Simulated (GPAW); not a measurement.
# A GW chain in GPAW: NaCuO2 (C2/m)

Wanted: ground state, empty states, screening and self-energy for NaCuO2 (C2/m).

Main program and level: GPAW 26.7.0; LDA and many-body steps on it, plane waves.

This is a report of a sequence of runs, with most program output left out.

### 1. The starting structure

It takes space group C2/m (No. 12, monoclinic). Conventional cell: a = 6.354 Å, b = 2.748 Å, c = 6.104 Å, α = 90.00°, β = 120.76°, γ = 90.00°. Nearest to Na lie 6 O at 2.31 to 2.39 Å. Nearest to Cu lie 4 O at 1.85 Å. O has 2 Cu at 1.85 Å and 3 Na at 2.31 to 2.39 Å nearest. Farther neighbours and most contacts between anions are not listed.

As a file:

```cif
data_structure
_symmetry_space_group_name_H-M 'P 1'
_symmetry_Int_Tables_number 1
_cell_length_a 3.4614
_cell_length_b 3.4614
_cell_length_c 6.1043
_cell_angle_alpha 117.993
_cell_angle_beta 117.993
_cell_angle_gamma 46.775
_cell_volume 45.80
loop_
_atom_site_label
_atom_site_type_symbol
_atom_site_fract_x
_atom_site_fract_y
_atom_site_fract_z
_atom_site_occupancy
Na1 Na 0.50000 0.50000 0.50000 1
Cu2 Cu 0.00000 0.00000 0.00000 1
O3 O 0.65500 0.65500 0.23000 1
O4 O 0.34500 0.34500 0.77000 1
```

The cell and positions come from the Crystallography Open Database and are kept as given unless a step says otherwise.

### 2. Ground state

This step: GPAW 26.7.0; DFT, LDA, plane waves, PAW.

The ground-state density comes first.

File run.py:

```python
import json
import numpy as np
from gpaw.mpi import world
from ase import Atoms
from gpaw import GPAW, PW, FermiDirac

atoms = Atoms(['Na', 'Cu', 'O', 'O'],
    cell=[[3.1770268408, -1.3740000000, 0.0000000000],
      [3.1770268408, 1.3740000000, 0.0000000000],
      [-3.1215883552, 0.0000000000, 5.2458234995]],
    scaled_positions=[[0.5000000000, 0.5000000000, 0.5000000000],
      [0.0000000000, 0.0000000000, 0.0000000000],
      [0.6550000000, 0.6550000000, 0.2300000000],
      [0.3450000000, 0.3450000000, 0.7700000000]],
    pbc=(True, True, True))
calc = GPAW(mode=PW(600),
    xc='LDA',
    kpts={'size': (10, 10, 4), 'gamma': True},
    occupations=FermiDirac(0.001),
    nbands=-8,
    convergence={'density': 1e-6, 'bands': -3},
    maxiter=100,
    txt='gs.txt')
atoms.calc = calc
res = {'energy': atoms.get_potential_energy()}
kpts = calc.get_ibz_k_points()
res['kpts'] = kpts
res['eigenvalues'] = [calc.get_eigenvalues(kpt=k) for k in range(len(kpts))]
res['n_electrons'] = calc.get_number_of_electrons()
calc.write('gs.gpw')

if world.rank == 0:
    with open('result.json', 'w') as f:
        json.dump(res, f, default=lambda x: x.tolist())
```

On the command line:

```bash
$ mpirun -n 4 gpaw python run.py
```

Elapsed: 25 s, on 4 MPI ranks of Arm Neoverse V1, shared host; peak memory 0.77 GiB; 98 s of CPU time.

Numbers from this step:

* total energy: -21.79 eV
* gap: 0.3667 eV
* k of the valence top: 0, 0, 0.5
* k of the conduction bottom: 0.2, -0.1, 0.5
* least direct gap: 0.8023 eV

The gap is indirect, with the least direct gap 0.44 eV higher.

### 3. Bands along the symmetry lines

Levels along a band path, at the cheap level, show where the edges lie and whether the meshes to come will hold them.

File run.py:

```python
import json
import numpy as np
from gpaw.mpi import world
from gpaw import GPAW

path = [[0.000000, 0.000000, 0.000000],
    [-0.039165, 0.039165, 0.000000],
    [-0.078329, 0.078329, 0.000000],
    [-0.117494, 0.117494, 0.000000],
    [-0.156659, 0.156659, 0.000000],
    [-0.195823, 0.195823, 0.000000],
    [-0.234988, 0.234988, 0.000000],
    [-0.274153, 0.274153, 0.000000],
    [-0.313317, 0.313317, 0.000000],
    [-0.686683, -0.313317, 0.000000],
    [-0.663347, -0.336653, 0.000000],
    [-0.640012, -0.359988, 0.000000],
    [-0.616677, -0.383323, 0.000000],
    [-0.593341, -0.406659, 0.000000],
    [-0.570006, -0.429994, 0.000000],
    [-0.546671, -0.453329, 0.000000],
    [-0.523335, -0.476665, 0.000000],
    [-0.500000, -0.500000, 0.000000],
    [-0.437500, -0.437500, 0.000000],
    [-0.375000, -0.375000, 0.000000],
    [-0.312500, -0.312500, 0.000000],
    [-0.250000, -0.250000, 0.000000],
    [-0.187500, -0.187500, 0.000000],
    [-0.125000, -0.125000, 0.000000],
    [-0.062500, -0.062500, 0.000000],
    [0.000000, 0.000000, 0.000000],
    [-0.062500, -0.062500, 0.062500],
    [-0.125000, -0.125000, 0.125000],
    [-0.187500, -0.187500, 0.187500],
    [-0.250000, -0.250000, 0.250000],
    [-0.312500, -0.312500, 0.312500],
    [-0.375000, -0.375000, 0.375000],
    [-0.437500, -0.437500, 0.437500],
    [-0.500000, -0.500000, 0.500000],
    [-0.527548, -0.472452, 0.500000],
    [-0.555096, -0.444904, 0.500000],
    [-0.582645, -0.417355, 0.500000],
    [-0.610193, -0.389807, 0.500000],
    [-0.637741, -0.362259, 0.500000],
    [-0.665289, -0.334711, 0.500000],
    [-0.692838, -0.307162, 0.500000],
    [-0.720386, -0.279614, 0.500000],
    [-0.279614, 0.279614, 0.500000],
    [-0.244662, 0.244662, 0.500000],
    [-0.209711, 0.209711, 0.500000],
    [-0.174759, 0.174759, 0.500000],
    [-0.139807, 0.139807, 0.500000],
    [-0.104855, 0.104855, 0.500000],
    [-0.069904, 0.069904, 0.500000],
    [-0.034952, 0.034952, 0.500000],
    [0.000000, 0.000000, 0.500000],
    [0.000000, 0.000000, 0.437500],
    [0.000000, 0.000000, 0.375000],
    [0.000000, 0.000000, 0.312500],
    [0.000000, 0.000000, 0.250000],
    [0.000000, 0.000000, 0.187500],
    [0.000000, 0.000000, 0.125000],
    [0.000000, 0.000000, 0.062500],
    [0.000000, 0.000000, 0.000000],
    [-0.500000, 0.000000, 0.500000],
    [-0.437500, 0.000000, 0.437500],
    [-0.375000, 0.000000, 0.375000],
    [-0.312500, 0.000000, 0.312500],
    [-0.250000, 0.000000, 0.250000],
    [-0.187500, 0.000000, 0.187500],
    [-0.125000, 0.000000, 0.125000],
    [-0.062500, 0.000000, 0.062500],
    [0.000000, 0.000000, 0.000000],
    [-0.062500, 0.000000, 0.000000],
    [-0.125000, 0.000000, 0.000000],
    [-0.187500, 0.000000, 0.000000],
    [-0.250000, 0.000000, 0.000000],
    [-0.312500, 0.000000, 0.000000],
    [-0.375000, 0.000000, 0.000000],
    [-0.437500, 0.000000, 0.000000],
    [-0.500000, 0.000000, -0.000000]]
calc = GPAW('gs.gpw').fixed_density(kpts=path,
    symmetry='off',
    nbands=25,
    convergence={'bands': 21},
    txt='bands.txt')
res = {}
kpts = calc.get_ibz_k_points()
res['kpts'] = kpts
res['eigenvalues'] = [calc.get_eigenvalues(kpt=k) for k in range(len(kpts))]
res['n_electrons'] = calc.get_number_of_electrons()

if world.rank == 0:
    with open('result.json', 'w') as f:
        json.dump(res, f, default=lambda x: x.tolist())
```

On the command line:

```bash
$ mpirun -n 4 gpaw python run.py
```

Run time: 13 s. Hardware: 4 MPI ranks; peak memory 0.8 GiB.

Numbers from this step:

```yaml
gap: 0.3055 eV
k_of_the_valence_top: 0, 0, 0.5
k_of_the_conduction_bottom: -0.1398, 0.1398, 0.5
least_direct_gap: 0.7585 eV
```

The gap is 0.305 eV, −0.061 eV from the run before at this level.

The electronic bands at the labelled points (eV, zero at the top of the highest filled band):

```tsv
point	band 12	band 13	band 14	band 15	band 16	band 17	band 18	band 19
Γ	-1.69	-1.39	-1.05	-0.06	1.69	3.91	8.05	9.74
halfway	-2.17	-1.75	-0.69	-0.29	1.11	6.47	9.38	9.58
C	-1.91	-1.58	-0.99	-0.66	0.78	7.28	9.71	10.23
jump to C2	-1.91	-1.58	-0.99	-0.66	0.78	7.28	9.71	10.23
halfway	-1.66	-1.51	-1.24	-0.55	0.81	6.80	9.21	10.49
Y2	-1.94	-1.60	-1.21	-0.38	1.75	6.56	8.93	9.69
halfway	-1.87	-1.51	-1.10	-0.28	1.73	5.61	7.87	10.77
Γ	-1.69	-1.39	-1.05	-0.06	1.69	3.91	8.05	9.74
halfway	-1.51	-1.46	-1.07	-0.30	1.68	5.30	8.50	9.46
M2	-1.54	-1.22	-1.20	-0.41	1.67	6.55	8.22	8.87
halfway	-1.54	-1.48	-1.43	-0.58	1.01	6.87	9.52	9.52
D	-2.29	-1.71	-0.96	-0.43	1.17	7.43	9.23	10.69
jump to D2	-2.29	-1.71	-0.96	-0.43	1.17	7.43	9.23	10.69
halfway	-1.96	-1.32	-0.51	-0.48	0.31	6.78	7.80	11.19
A	-1.68	-1.68	-1.49	0.00	1.80	5.38	6.23	11.28
halfway	-1.69	-1.46	-1.44	-0.03	1.75	4.50	7.19	10.63
Γ	-1.69	-1.39	-1.05	-0.06	1.69	3.91	8.05	9.74
jump to L2	-2.46	-1.64	-1.17	-0.08	1.13	6.77	9.12	11.07
halfway	-1.82	-1.60	-0.64	-0.51	0.98	5.94	9.12	9.87
Γ	-1.69	-1.39	-1.05	-0.06	1.69	3.91	8.05	9.74
halfway	-1.86	-1.52	-0.65	-0.53	0.93	6.03	8.72	10.42
V2	-2.46	-1.62	-1.22	-0.07	1.09	7.01	9.33	9.88
```

### 4. Empty states on the mesh, 4×4×2 mesh, 164 bands

The sums over transitions need many empty states on a uniform mesh; this step solves for them.

File run.py:

```python
import json
import numpy as np
from gpaw.mpi import world
from gpaw import GPAW

calc = GPAW('gs.gpw').fixed_density(kpts={'size': (4, 4, 2), 'gamma': True},
    parallel={'domain': 1, 'band': 1},
    txt='nscf.txt')
calc.diagonalize_full_hamiltonian(nbands=164)
calc.write('full.gpw', mode='all')
res = {}
kpts = calc.get_ibz_k_points()
res['kpts'] = kpts
res['eigenvalues'] = [calc.get_eigenvalues(kpt=k) for k in range(len(kpts))]
res['n_electrons'] = calc.get_number_of_electrons()

if world.rank == 0:
    with open('result.json', 'w') as f:
        json.dump(res, f, default=lambda x: x.tolist())
```

On the command line:

```bash
$ mpirun -n 4 gpaw python run.py
```

It took 20 s on 4 MPI ranks; peak memory 1.4 GiB; 81 s of CPU time.

Numbers from this step:

| Quantity | Value |
| --- | --- |
| gap | 0.5186 eV |
| k of the valence top | 0, 0, 0.5 |
| k of the conduction bottom | 0.25, 0, 0.5 |
| least direct gap | 0.9934 eV |
| k points computed | 14 |
| lowest point of the top converged band, above the valence top | 116.0464 eV |

On this mesh the gap is 0.519 eV. The earlier step found 0.367 eV, so this mesh misses an edge.

### 5. Screening and self-energy, 4×4×2 mesh, 71 bands, screening to 78 eV

G0W0 replaces the xc potential by the self-energy, built once from these orbitals. Only a window of levels is corrected, while the sums run over the empty bands that the input names.

This step: G0W0 on LDA, plane waves, PAW.

File run.py:

```python
import json
import numpy as np
from gpaw.mpi import world
from gpaw.response.g0w0 import G0W0

gw = G0W0('full.gpw',
    filename='gw',
    kpts=[0, 1, 5],
    bands=(13, 17),
    ecut=78,
    nbands=71,
    integrate_gamma='WS',
    ppa=True)
gw.calculate()
res = {mode: {k: v for k, v in r.items() if k != 'sigma_eskwn'}
       for mode, r in gw.all_results.items()}

if world.rank == 0:
    with open('result.json', 'w') as f:
        json.dump(res, f, default=lambda x: x.tolist())
```

On the command line:

```bash
$ mpirun -n 4 gpaw python run.py
```

It took 23 s on 4 MPI ranks; peak memory 1.2 GiB.

Numbers from this step:

```yaml
g0w0_gap_on_the_points_computed: 2.257 eV
least_direct_g0w0_gap_on_the_computed_points: 2.701 eV
z_at_the_valence_top: 0.7244
z_at_the_conduction_bottom: 0.7363
starting_gap_on_the_mesh: 0.5186 eV
k_of_the_valence_top: 0, 0, 0.5
k_of_the_conduction_bottom: 0.25, 0, 0.5
```

The gap on the mesh goes from 0.52 eV to 2.26 eV, a correction of +1.74 eV. The start differs from the 0.37 eV found before because the two sample other k points.

Limits: finite bands, cutoff and mesh; d shell near the gap, gap tends to lie low; coarse k mesh. v1 is the top filled band, c1 the lowest empty one. Levels before and after the correction, in eV, zero at the valence-band top of each column:

```tsv
	conduction bottom	valence top
Kohn-Sham	0.52	0.00
G0W0	2.26	0.00
```

```tsv
	level	energy (eV)
Kohn-Sham	(0 0 0.5) v2	-1.493
Kohn-Sham	(0 0 0.5) v1	0.000
Kohn-Sham	(0 0 0.5) c1	1.802
Kohn-Sham	(0 0 0.5) c2	5.377
Kohn-Sham	(0.25 0 0.5) v2	-0.685
Kohn-Sham	(0.25 0 0.5) v1	-0.475
Kohn-Sham	(0.25 0 0.5) c1	0.519
Kohn-Sham	(0.25 0 0.5) c2	6.366
G0W0	(0 0 0.5) v2	-1.064
G0W0	(0 0 0.5) v1	0.000
G0W0	(0 0 0.5) c1	3.680
G0W0	(0 0 0.5) c2	6.670
G0W0	(0.25 0 0.5) v2	-0.709
G0W0	(0.25 0 0.5) v1	-0.444
G0W0	(0.25 0 0.5) c1	2.257
G0W0	(0.25 0 0.5) c2	7.754
```

### 6. Where the time went

Times are wall times on 4 MPI ranks of Arm Neoverse V1, shared host, good to a factor of about two.

```tsv
step	time	share	memory (GiB)
ground state	25 s	30 %	0.77
bands along the symmetry lines	13 s	16 %	0.8
empty states on the mesh	20 s	25 %	1.4
screening and self-energy	23 s	29 %	1.2
```

### 7. Outcome

```json
{
  "LDA gap": "0.31 eV, indirect",
  "G0W0 gap on the mesh": "2.26 eV",
  "G0W0 gap over the zone (rigid shift)": "2.04 eV",
  "GW settings": "4×4×2 mesh, 71 bands, screening to 78 eV, Godby-Needs plasmon pole",
  "known limits": "not at the basis limit; d shell near the gap, gap tends to lie low; coarse k mesh"
}
```

What this shows: G0W0 moves the gap on the mesh from 0.52 eV to 2.26 eV (+1.74 eV), with Z of 0.72 and 0.74 at the edges. The mesh misses the band edges by 0.21 eV in all; a rigid shift gives 2.04 eV for the zone. Only 3 of the mesh's irreducible points were corrected, so a valley elsewhere could overtake. Bands and cutoff are finite, so the gap is not at the basis limit. The miss can reach some tenths of an eV and take either sign; the mesh is an error of its own. These stock PAW sets were not made for GW. In the G0W0 run levels were corrected at 3 k points alone, so a gap called «on the mesh» is the least over those, and an edge elsewhere would be missed. A denser mesh or path gives a starting gap of 0.31 eV: the GW mesh misses a band edge, so its gaps are not the fundamental one. The 4×4×2 mesh is coarse for this cell, which bears on the long-range parts of exchange and screening. A d shell, filled or nearly so, lies near the gap. One-shot GW converges very slowly in bands there, not always from below, and on a semilocal start the gap tends to come out low; starts rich in exact exchange can overshoot instead.

[Paths, hosts, dates, memory and timing lines, banners, echoed tables and standing remarks are left out of the program output.]

[Logs are printed without paths, hosts, clocks, repeated set-up lines and the standing remarks that a program may print on its own settings, such as how far it seeks lower states.]

[Runs of the session that timed out or met a known fault of the program may be left out.]

[Hosts, paths, dates, database ids (printed as entryN), source tags and the programs' standing remarks are cut or masked in the printed files.]
